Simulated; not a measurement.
## SrHfO3, mode at q = (-0.5, -0.5, -0.5) of 175.8i cm⁻¹, pattern of space group no. 167: energy from the parent against largest atomic shift, fitted and tested on a withheld row

System: SrHfO3, mode at q = (-0.5, -0.5, -0.5) of 175.8i cm⁻¹, pattern of space group no. 167, 2 Sr, 2 Hf and 6 O in the cell. Cell as run: a = 5.807, b = 5.807, c = 5.807 Å, angles 90.0, 60.0, 60.0°, 10 atoms. From the study “SrHfO3 (Pm-3m): following an unstable mode”.

Method: DFT PBEsol, scalar-relativistic, plane waves, PAW; PAW set soft_1. Settings shared by all rows: cutoff 420 eV. Each path keeps the symmetry of its pattern, so a lower phase may lie along a pattern not tried. Spin-orbit coupling is left out, which can matter for the heavy elements here.

Computed values, one withheld:

| largest atomic shift (Å) | energy from the parent (meV/atom) |
| --- | --- |
| 0 | 0.00 |
| 0.04 | -0.87 |
| 0.08 | ? |
| 0.14 | -9.88 |
| 0.22 | -21.48 |
| 0.32 | -34.33 |
| 0.45 | -29.20 |
| 0.6 | 50.89 |

**Question.** Choose a law, fit it, and give the withheld energy from the parent (largest atomic shift = 0.08 Å).

**Law.** Measured from the parent, where it is zero, the energy is expanded in even powers of the amplitude, as for a mode whose two signs are alike. In symbols, E = c2 u² + c4 u⁴ + c6 u⁶, with energy from the parent in meV/atom.

**Fit.** Least squares on 6 rows gives c2 = -540.639, c4 = 2040.44 and c6 = -405.583.

| largest atomic shift (Å) | computed | fit | computed − fit |
| --- | --- | --- | --- |
| 0.04 | -0.87 | -0.860 | -0.010 |
| 0.14 | -9.88 | -9.816 | -0.064 |
| 0.22 | -21.48 | -21.433 | -0.047 |
| 0.32 | -34.33 | -34.401 | 0.071 |
| 0.45 | -29.20 | -29.176 | -0.024 |
| 0.6 | 50.89 | 50.888 | 0.002 |

The quadratic term is negative, so the parent is unstable along this mode; the fit's minimum lies at u = 0.372 Å, 36.8 meV/atom down.

**Prediction.** At largest atomic shift = 0.08 Å the law predicts -3.377 meV/atom. The computed value is -3.40 meV/atom, 0.023 below the prediction. The row lies between fitted rows, so this is an interpolation. The miss is smaller than the rms residual of the fit, 0.045.

Measured cost of this study's runs, whether or not they are used above (PBEsol, SrHfO3, cutoff 420 eV), all on 4 threads of Arm Neoverse V1, shared host:

| run | atoms | k-mesh | q-mesh | runs | wall time |
| --- | --- | --- | --- | --- | --- |
| SCF | 5 | 4×4×4 | – | 1 | 0.84 s |
| cell relaxation | 5 | 6×6×6 | – | 1 | 4.5 s |
| cell relaxation | 5 | 8×8×8 | – | 1 | 5.7 s |
| DFPT phonons and Raman tensors | 5 | 8×8×8 | – | 1 | 3.3 min |
| DFPT phonons | 5 | 8×8×8 | 4×4×4 | 3 | 17 to 19 min each |
| SCF | 5 | 8×8×8 | – | 2 | 1.7 to 2.1 s each |
| SCF | 10 | 6×6×6 | – | 16 | 3.4 to 6.7 s each |
| cell relaxation | 10 | 6×6×6 | – | 2 | 13 to 44 s each |

[Hosts, paths, dates, database ids (printed as entryN), source tags and the programs' standing remarks are cut or masked in the printed files.]
